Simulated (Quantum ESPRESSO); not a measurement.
# PbF2 (Fluorocronite): functionals and potentials for phonons, part 4 of 4

Wanted: the same phonon run on PbF2 (Fluorocronite) at several levels.

Quantum ESPRESSO 7.5; DFT LDA, scalar-relativistic, plane waves, PseudoDojo norm-conserving pseudopotentials.

So far, mean static dielectric tensor (ions relaxed, fixed cell): step 6 (modes with the sum rule) 22.3; step 11 (PBE PseudoDojo norm-conserving, cell volume +10.1 %) 31.1.

The database entry behind the starting cell differs from later determinations by our own check (0.1 to 0.3 % short, probably kX units), so it need not match the best structure at ambient conditions.

### Step 15. Relaxation, PBEsol, PseudoDojo NC

The potential files change with the level, under the same file names as before.

This step: DFT PBEsol, scalar-relativistic, plane waves, PseudoDojo norm-conserving pseudopotentials (Quantum ESPRESSO 7.5).

The input, relax.in:

```
&control
   calculation = 'vc-relax'
   prefix = 'x'
   outdir = './tmp'
   pseudo_dir = './pseudo'
   tprnfor = .true.
   tstress = .true.
   forc_conv_thr = 2.0d-05
   etot_conv_thr = 1.0d-07
   nstep = 40
/
&system
   ibrav = 0
   nat = 3
   ntyp = 2
   ecutwfc = 101
   occupations = 'fixed'
   nbnd = 16
/
&electrons
   conv_thr = 1.0d-11
   mixing_beta = 0.7
   electron_maxstep = 100
/
&ions
/
&cell
   press_conv_thr = 0.2
/
ATOMIC_SPECIES
 Pb    207.2000  Pb.upf
 F      18.9984  F.upf
CELL_PARAMETERS angstrom
     0.000000000    2.905528757    2.905528757
     2.905528757    0.000000000    2.905528757
     2.905528757    2.905528757    0.000000000
ATOMIC_POSITIONS crystal
 Pb     0.000000000   0.000000000   0.000000000
 F      0.250000000   0.250000000   0.250000000
 F      0.750000000   0.750000000   0.750000000
K_POINTS automatic
 6 6 6 0 0 0
```

Run with:

```
$ OMP_NUM_THREADS=1 mpirun -n 4 pw.x -nk 4 -in relax.in > relax.out
```

The program printed:

```text
[banners, grids, parts of the stress and lines that vanish by symmetry left out]
[banner, memory and clock lines left out]
Program PWSCF v.7.5

[...]
kinetic-energy cutoff     =     101.0000  Ry
     charge density cutoff     =     404.0000  Ry
     scf convergence threshold =      1.0E-11
[...]
energy convergence thresh.=      1.0E-07
     force convergence thresh. =      2.0E-05
     press convergence thresh. =      2.0E-01
     Exchange-correlation= PBESOL
                           (   1   4  10   8   0   0   0)
[...]
48 Sym. Ops., with inversion, found
[...]
number of k points=    16
[...]
End of self-consistent calculation
[...]
highest occupied, lowest unoccupied level (ev):     6.0654   10.3932
!    total energy              =    -238.94520137 Ry
[...]
convergence has been achieved in  12 iterations
[...]
charge density cutoff     =     404.0000  Ry
     scf convergence threshold =      1.0E-13
[...]
press convergence thresh. =      2.0E-01
     Exchange-correlation= PBESOL
                           (   1   4  10   8   0   0   0)
[...]
48 Sym. Ops., with inversion, found
[...]
number of k points=    16
[...]
End of self-consistent calculation
[...]
highest occupied, lowest unoccupied level (ev):     5.3284    9.6659
!    total energy              =    -238.94713575 Ry
[...]
convergence has been achieved in  14 iterations
[...]
atom    1 type  1   force =    -0.00000000   -0.00000000    0.00000000
     atom    2 type  2   force =     0.00000000    0.00000000    0.00000000
     atom    3 type  2   force =    -0.00000000    0.00000000    0.00000000
     Total force =     0.000000     Total SCF correction =     0.000000
[...]
total   stress  (Ry/bohr**3)                   (kbar)     P=        0.02
[...]
XML data file, charge density, pseudopotentials, collected wavefunctions
```

Wall time 46 s (4 MPI ranks of Intel Xeon at 2.70GHz, shared host).

The steps of the relaxation:

```csv
step,energy less that of the first step (eV),largest force (eV/Å),pressure (GPa),volume (Å³)
1,0.0000,0.0000,3.86,49.06
2,-0.0180,0.0000,2.08,50.03
3,-0.0260,0.0000,0.32,51.12
4,-0.0262,0.0000,0.01,51.32
5,-0.0262,0.0000,0.00,51.33
6,-0.0263,0.0000,0.00,51.33
```

```csv
"conventional cell, symmetrised",before,after,change
a (Å),5.811,5.899,+1.5 %
b (Å),5.811,5.899,+1.5 %
c (Å),5.811,5.899,+1.5 %
volume (Å³/atom),16.35,17.11,+4.6 %
```

The relaxed structure:

```xyz
3
Lattice="0.0000 2.9496 2.9496 2.9496 0.0000 2.9496 2.9496 2.9496 0.0000" Properties=species:S:1:pos:R:3 pbc="T T T"
Pb    0.0000    0.0000    0.0000
F     1.4748    1.4748    1.4748
F     4.4245    4.4245    4.4245
```

This step gave:

| Property | Result |
| --- | --- |
| volume per atom | 17.11 Å³ |
| pressure | 0.002 GPa |
| gap on the k-mesh | 4.338 eV |

The volume changes by +4.6 % from the cell with which this run began.

### Step 16. Ground state, PBEsol, PseudoDojo NC

The input, scf.in:

```
&control
   calculation = 'scf'
   prefix = 'x'
   outdir = './tmp'
   pseudo_dir = './pseudo'
   tprnfor = .true.
   tstress = .true.
/
&system
   ibrav = 0
   nat = 3
   ntyp = 2
   ecutwfc = 84.0
   occupations = 'fixed'
   nbnd = 16
/
&electrons
   conv_thr = 1.0d-12
   mixing_beta = 0.7
   electron_maxstep = 100
/
ATOMIC_SPECIES
 Pb    207.2000  Pb.upf
 F      18.9984  F.upf
CELL_PARAMETERS angstrom
     0.000000000    2.949644429    2.949644429
     2.949644429    0.000000000    2.949644429
     2.949644429    2.949644429    0.000000000
ATOMIC_POSITIONS crystal
 Pb     0.000000000   0.000000000   0.000000000
 F      0.250000000   0.250000000   0.250000000
 F      0.750000000   0.750000000   0.750000000
K_POINTS automatic
 6 6 6 0 0 0
```

Run with:

```
$ OMP_NUM_THREADS=1 mpirun -n 4 pw.x -nk 4 -in scf.in > scf.out
```

The program printed:

```text
[banners, grids, parts of the stress and lines that vanish by symmetry left out]
[banner, memory and clock lines left out]
Program PWSCF v.7.5

[...]
kinetic-energy cutoff     =      84.0000  Ry
     charge density cutoff     =     336.0000  Ry
     scf convergence threshold =      1.0E-12
[...]
Exchange-correlation= PBESOL
                           (   1   4  10   8   0   0   0)
[...]
48 Sym. Ops., with inversion, found
[...]
number of k points=    16
[...]
End of self-consistent calculation
[...]
highest occupied, lowest unoccupied level (ev):     5.3284    9.6659
!    total energy              =    -238.94708897 Ry
[...]
convergence has been achieved in  13 iterations
[...]
atom    1 type  1   force =     0.00000000    0.00000000   -0.00000000
     atom    2 type  2   force =     0.00000000   -0.00000000    0.00000000
     atom    3 type  2   force =    -0.00000000    0.00000000   -0.00000000
     Total force =     0.000000     Total SCF correction =     0.000000
[...]
total   stress  (Ry/bohr**3)                   (kbar)     P=       -0.04
[...]
XML data file, charge density, pseudopotentials, collected wavefunctions
```

Wall time 7.7 s (4 MPI ranks); 29 s of CPU time.

Numbers from this step:

```
pressure : -0.004 GPa
```

### Step 17. Zone-centre response, PBEsol, PseudoDojo NC

It starts from a fresh copy of the ground state of step 16.

The input, ph.in:

```
phonons
&inputph
   prefix = 'x'
   outdir = './tmp'
   fildyn = 'g.dyn'
   tr2_ph = 1.0d-18
   epsil = .true.
/
0.000000000000 0.000000000000 0.000000000000
```

Run with:

```
$ OMP_NUM_THREADS=1 mpirun -n 4 ph.x -nk 4 -in ph.in > ph.out
```

The program printed:

```text
[banners, grids, parts of the stress and lines that vanish by symmetry left out]
[banner, memory and clock lines left out]
Program PHONON v.7.5

[...]
Exchange-correlation= PBESOL
                           (   1   4  10   8   0   0   0)
[...]
kinetic-energy cut-off    =      84.0000  Ry
     charge density cut-off    =     336.0000  Ry
     convergence threshold     =      1.0E-18
[...]
Exchange-correlation= PBESOL
                           (   1   4  10   8   0   0   0)
[...]
q = (   0.0000000   0.0000000   0.0000000 )
     49 Sym.Ops. (with q -> -q+G )
     G cutoff =  528.8672  (  35845 G-vectors)     FFT grid: ( 45, 45, 45)
     number of k points=    16
[...]
Mode symmetry, O_h (m-3m)  point group:
[...]
Dielectric constant
[...]
End of electric fields calculation
          Dielectric constant in cartesian axis
          (       3.385833599      -0.000000000      -0.000000000 )
[...]
Effective charges Sum: Mean:        0.00103
[...]
Effective charges (d Force / dE) in cartesian axis with asr applied:
           atom    1  Pb    Mean Z*:        3.19594
[...]
atom    2  F     Mean Z*:       -1.59797
[...]
atom    3  F     Mean Z*:       -1.59797
[...]
q = (    0.000000000   0.000000000   0.000000000 )
[...]
freq (    1) =      -0.113606 [THz] =      -3.789482 [cm-1]
     freq (    2) =      -0.113606 [THz] =      -3.789482 [cm-1]
     freq (    3) =      -0.113606 [THz] =      -3.789482 [cm-1]
     freq (    4) =       3.487252 [THz] =     116.322200 [cm-1]
     freq (    5) =       3.487252 [THz] =     116.322200 [cm-1]
     freq (    6) =       3.487252 [THz] =     116.322200 [cm-1]
     freq (    7) =       7.501087 [THz] =     250.209316 [cm-1]
     freq (    8) =       7.501087 [THz] =     250.209316 [cm-1]
     freq (    9) =       7.501087 [THz] =     250.209316 [cm-1]
[...]
Mode symmetry, O_h (m-3m)  point group:
     freq (   1-   3) =         -3.8  [cm-1]   --> T_1u G_15  G_4- I
     freq (   4-   6) =        116.3  [cm-1]   --> T_1u G_15  G_4- I
     freq (   7-   9) =        250.2  [cm-1]   --> T_2g G_25' G_5+ R
```

The job ended after 2.9 min (4 MPI ranks; 11 min of CPU time).

Read from the output:

| Property | Result |
| --- | --- |
| miss of the charge sum rule | 0.001030 e |
| largest acoustic frequency at the zone centre before the sum rule | -3.79 cm⁻¹ |
| highest optical zone-centre mode (no LO-TO term) | 250.2 cm⁻¹ |
| lowest optical zone-centre mode | 116.3 cm⁻¹ |
| mean high-frequency dielectric constant | 3.386 |
| largest Born charge in size (third of the trace) | 3.196 e |

Born charge (rows field, columns displacement), before the sum rule (e), principal values of the symmetric part by kind of site:

```csv
atom,atoms with these values,low,middle,high,mean
Pb1,1,3.20,3.20,3.20,3.20
F2,2,-1.60,-1.60,-1.60,-1.60
```

In full for F2:

```
-1.60  0.00  0.00
 0.00 -1.60  0.00
 0.00  0.00 -1.60
```

The acoustic modes at Γ come out as far as 3.8 cm⁻¹ from zero, where they should vanish, a small numerical error; the Born charges miss their sum rule by 0.0010 e, which is good.

### Step 18. Modes with the sum rule, PBEsol, PseudoDojo NC

The input, dynmat.in:

```
&input
   fildyn = 'g.dyn'
   asr = 'simple'
   fileig = 'dynmat.eig'
   lperm = .true.
/
```

Run with:

```
$ dynmat.x -in dynmat.in > dynmat.out
```

The program printed:

```text
[banners, grids, parts of the stress and lines that vanish by symmetry left out]
[banner, memory and clock lines left out]
Program DYNMAT v.7.5

     Reading Dynamical Matrix from file g.dyn
     ...Force constants read
     ...epsilon and Z* read
     A direction for q was not specified:TO-LO splitting will be absent

     Polarizability (A^3 units)
     multiply by 0.557017 for Clausius-Mossotti correction
         9.744718   -0.000000   -0.000000
        -0.000000    9.744718   -0.000000
[...]
IR activities are in (D/A)^2/amu units

# mode   [cm-1]    [THz]      IR
    1     -0.00   -0.0000    0.0000
    2      0.00    0.0000    0.0000
[...]
8    250.23    7.5016    0.0000
    9    250.23    7.5016    0.0000

Electronic dielectric permittivity tensor (relative, adimensional)
[...]
... with zone-center polar mode contributions
[...]
0.000000   25.908560    0.000000
        -0.000000    0.000000   25.908560

[end of the log left out, with the tail of the file of modes that dynmat.x writes under the same name]
```

Run time: 0.68 s. Hardware: 1 thread.

This step gave:

| Quantity | Value |
| --- | --- |
| lowest optical zone-centre mode | 116.4 cm⁻¹ |
| mean static dielectric constant | 25.91 |

Unit eigenvectors of the mass-weighted matrix after the sum rule; no LO-TO term. Modes at Γ, with each element's share of the kinetic energy:

```csv
mode,frequency (cm⁻¹),symmetry,Pb %,F %
1,0.0,acoustic,85,15
2,0.0,acoustic,84,16
3,0.0,acoustic,85,15
4,116.4,T1u,15,85
5,116.4,T1u,15,85
6,116.4,T1u,15,85
7,250.2,T2g,0,100
8,250.2,T2g,0,100
9,250.2,T2g,0,100
```

With PBEsol and PseudoDojo NC the highest optical mode lies at 250 cm⁻¹, -4.4 % from the first level, in a cell 4.6 % larger.

### Step 19. A frozen mode, PBEsol, PseudoDojo NC

The atoms are moved along one mode, by 0.015 Å at most in any Cartesian component, and the restoring forces give its frequency without the response code: a check of the response kernel of this functional.

The input, frozen.in:

```
&control
   calculation = 'scf'
   prefix = 'x'
   outdir = './tmp'
   pseudo_dir = './pseudo'
   tprnfor = .true.
/
&system
   ibrav = 0
   nat = 3
   ntyp = 2
   ecutwfc = 84.0
   occupations = 'fixed'
   nbnd = 16
/
&electrons
   conv_thr = 1.0d-11
   mixing_beta = 0.7
   electron_maxstep = 100
/
ATOMIC_SPECIES
 Pb    207.2000  Pb.upf
 F      18.9984  F.upf
CELL_PARAMETERS angstrom
     0.000000000    2.949644429    2.949644429
     2.949644429    0.000000000    2.949644429
     2.949644429    2.949644429    0.000000000
ATOMIC_POSITIONS crystal
 Pb     0.000000000   0.000000000   0.000000000
 F      0.247545471   0.252454529   0.252630829
 F      0.752454529   0.747545471   0.747369171
K_POINTS automatic
 6 6 6 0 0 0
```

Run with:

```
$ OMP_NUM_THREADS=1 mpirun -n 4 pw.x -nk 4 -in frozen.in > frozen.out
```

The program printed:

```text
[banners, grids, parts of the stress and lines that vanish by symmetry left out]
[banner, memory and clock lines left out]
Program PWSCF v.7.5

[...]
kinetic-energy cutoff     =      84.0000  Ry
     charge density cutoff     =     336.0000  Ry
     scf convergence threshold =      1.0E-11
[...]
Exchange-correlation= PBESOL
                           (   1   4  10   8   0   0   0)
[...]
2 Sym. Ops., with inversion, found
[...]
number of k points=   112
[...]
End of self-consistent calculation
[...]
highest occupied, lowest unoccupied level (ev):     5.3424    9.6644
!    total energy              =    -238.94701653 Ry
[...]
convergence has been achieved in  11 iterations
[...]
atom    1 type  1   force =     0.00000000    0.00000000    0.00000000
     atom    2 type  2   force =    -0.00255349   -0.00008848    0.00000327
     atom    3 type  2   force =     0.00255349    0.00008848   -0.00000327
     Total force =     0.003613     Total SCF correction =     0.000001

     XML data file, charge density, pseudopotentials, collected wavefunctions
```

Run time: 36 s. Hardware: 4 MPI ranks.

Numbers from this step:

```
gap on the k-mesh              : 4.322 eV
frequency from the forces      : 250.3 cm⁻¹
frequency from linear response : 250.2 cm⁻¹
```

The forces give 250.3 cm⁻¹ against 250.2 cm⁻¹ from linear response after the sum rule.

### Step 20. Check by a frozen phonon, PBEsol, PseudoDojo NC

The atoms are moved along one mode, by 0.015 Å at most in any Cartesian component, and the restoring forces give its frequency without the response code: a check of the response kernel of this functional.

Changes to frozen.in since step 19:

```diff
@@ -28,5 +28,5 @@
 ATOMIC_POSITIONS crystal
- Pb     0.000000000   0.000000000   0.000000000
- F      0.247545471   0.252454529   0.252630829
- F      0.752454529   0.747545471   0.747369171
+ Pb    -0.000571096  -0.000361409   0.000400695
+ F      0.253114175   0.251971183   0.247814705
+ F      0.753114175   0.751971183   0.747814705
 K_POINTS automatic
```

The program printed:

```text
[banners, grids, parts of the stress and lines that vanish by symmetry left out]
[banner, memory and clock lines left out]
Program PWSCF v.7.5

[...]
kinetic-energy cutoff     =      84.0000  Ry
     charge density cutoff     =     336.0000  Ry
     scf convergence threshold =      1.0E-11
[...]
Exchange-correlation= PBESOL
                           (   1   4  10   8   0   0   0)
[...]
number of k points=   112
[...]
End of self-consistent calculation
[...]
highest occupied, lowest unoccupied level (ev):     5.3286    9.6658
!    total energy              =    -238.94706980 Ry
[...]
convergence has been achieved in  13 iterations
[...]
atom    1 type  1   force =    -0.00004678    0.00020207    0.00110508
     atom    2 type  2   force =     0.00003238   -0.00010311   -0.00055294
     atom    3 type  2   force =     0.00001441   -0.00009896   -0.00055213
     Total force =     0.001377     Total SCF correction =     0.000001

     XML data file, charge density, pseudopotentials, collected wavefunctions
```

The job ended after 41 s (4 MPI ranks).

This step gave:

| Item | Value |
| --- | --- |
| gap on the k-mesh | 4.337 eV |
| frequency from the forces | 116.4 cm⁻¹ |
| frequency from linear response | 116.4 cm⁻¹ |

The forces give 116.4 cm⁻¹ against 116.4 cm⁻¹ from linear response after the sum rule.

### Step 21. The LO-TO splitting (0 0 1)

The input, dynmat.in:

```
&input
   fildyn = 'g.dyn'
   asr = 'simple'
   fileig = 'dynmat.eig'
   q(1) = 0.0
   q(2) = 0.0
   q(3) = 1.0
/
```

Run with:

```
$ dynmat.x -in dynmat.in > dynmat.out
```

The program printed:

```text
[banners, grids, parts of the stress and lines that vanish by symmetry left out]
[banner, memory and clock lines left out]
Program DYNMAT v.7.5

     Reading Dynamical Matrix from file g.dyn
     ...Force constants read
     ...epsilon and Z* read

     Polarizability (A^3 units)
     multiply by 0.557017 for Clausius-Mossotti correction
         9.744718   -0.000000   -0.000000
        -0.000000    9.744718   -0.000000
        -0.000000   -0.000000    9.744718

     IR activities are in (D/A)^2/amu units

# mode   [cm-1]    [THz]      IR
    1     -0.00   -0.0000    0.0000
    2     -0.00   -0.0000    0.0000
[...]
8    250.23    7.5016    0.0000
    9    321.89    9.6500    7.3391

[end of the log left out, with the tail of the file of modes that dynmat.x writes under the same name]
```

The job ended after 0.69 s (1 thread).

This step gave:

- highest mode moved by the LO-TO term: 321.9 cm⁻¹

Zone-centre frequencies as printed; negative means imaginary. Modes:

```csv
mode,frequency (cm⁻¹)
1,0
2,0
3,0
4,116.4
5,116.4
6,250.2
7,250.2
8,250.2
9,321.9
```

The field moves one mode, from 116 to 322 cm⁻¹; the others stay.

### Step 22. The ladder

Simple sum rule. Levels:

```csv
functional,potentials,ecutwfc (Ry),k mesh,volume (Å³/atom),pressure (GPa),gap (eV),optical mode 1 (cm⁻¹),optical mode 2 (cm⁻¹),optical mode 3 (cm⁻¹),optical mode 4 (cm⁻¹),optical mode 5 (cm⁻¹),optical mode 6 (cm⁻¹),mean ε∞,CPU time (s)
LDA,PseudoDojo norm-conserving,84,6x6x6,16.35,-0.01,4.283,131.3,131.3,131.3,261.8,261.8,261.8,3.444,676.5
PBE,PseudoDojo norm-conserving,84,6x6x6,18,0,4.442,100.5,100.5,100.5,238.3,238.3,238.3,3.272,903.8
PBEsol,PseudoDojo norm-conserving,84,6x6x6,17.11,0,4.338,116.4,116.4,116.4,250.2,250.2,250.2,3.386,717.8
```

### Step 23. What came out

```yaml
space_group_after_relaxation: Fm-3m
volume_per_atom: 16.4 Å³
gap_on_the_k_mesh: 4.28 eV
highest_optical_zone_centre_mode_no_lo_to_term: 261.8 cm⁻¹
lowest_optical_zone_centre_mode: 131.3 cm⁻¹
highest_mode_moved_by_the_lo_to_term: 334.2 cm⁻¹
mean_high_frequency_dielectric_constant: 3.44
largest_born_charge_in_size_third_of_the_trace: 3.23 e
mean_static_dielectric_constant: 22.3
imaginary_optical_modes_at_the_zone_centre_first_level_no_q_mesh_in_this_session: none
highest_listed_optical_mode_lda_with_pseudodojo_nc: 261.8 cm⁻¹
highest_listed_optical_mode_pbe_with_pseudodojo_nc: 238.3 cm⁻¹
highest_listed_optical_mode_pbesol_with_pseudodojo_nc: 250.2 cm⁻¹
```

In words: Counted from their means, the levels span 9.6 % in volume and 9.4 % in the highest listed mode. Levels with a larger cell give a softer mode. ε∞ runs from 3.272 to 3.444 over the levels. At the LDA level the optical modes of PbF2 (Fluorocronite) at the zone centre (no LO-TO term) run from 131 to 262 cm⁻¹. Along the directions run, the highest mode that the macroscopic field moves lies at 334 cm⁻¹. Lattice motion raises the mean dielectric constant from 3.444 to 22.31. The Born charge of Pb is 3.227 e against a formal charge of +2: displacements drive charge along the bonds, a mark of mixed ionic and covalent bonding and of large LO-TO splittings. Of the 6 optical modes, 3 are infrared active alone and 3 are Raman active alone; inversion symmetry keeps the two sets apart. These are harmonic frequencies at zero temperature: anharmonic shifts and linewidths and thermal expansion are left out. Spin-orbit coupling is left out, which can matter for the heavy elements here.

[Host names and launcher messages were left out of these logs when they were recorded.]

[Logs are printed without paths, hosts, clocks, repeated set-up lines and the standing remarks that a program may print on its own settings, such as how far it seeks lower states.]

[Hosts, paths, dates, database ids (printed as entryN), source tags and the programs' standing remarks are cut or masked in the printed files.]
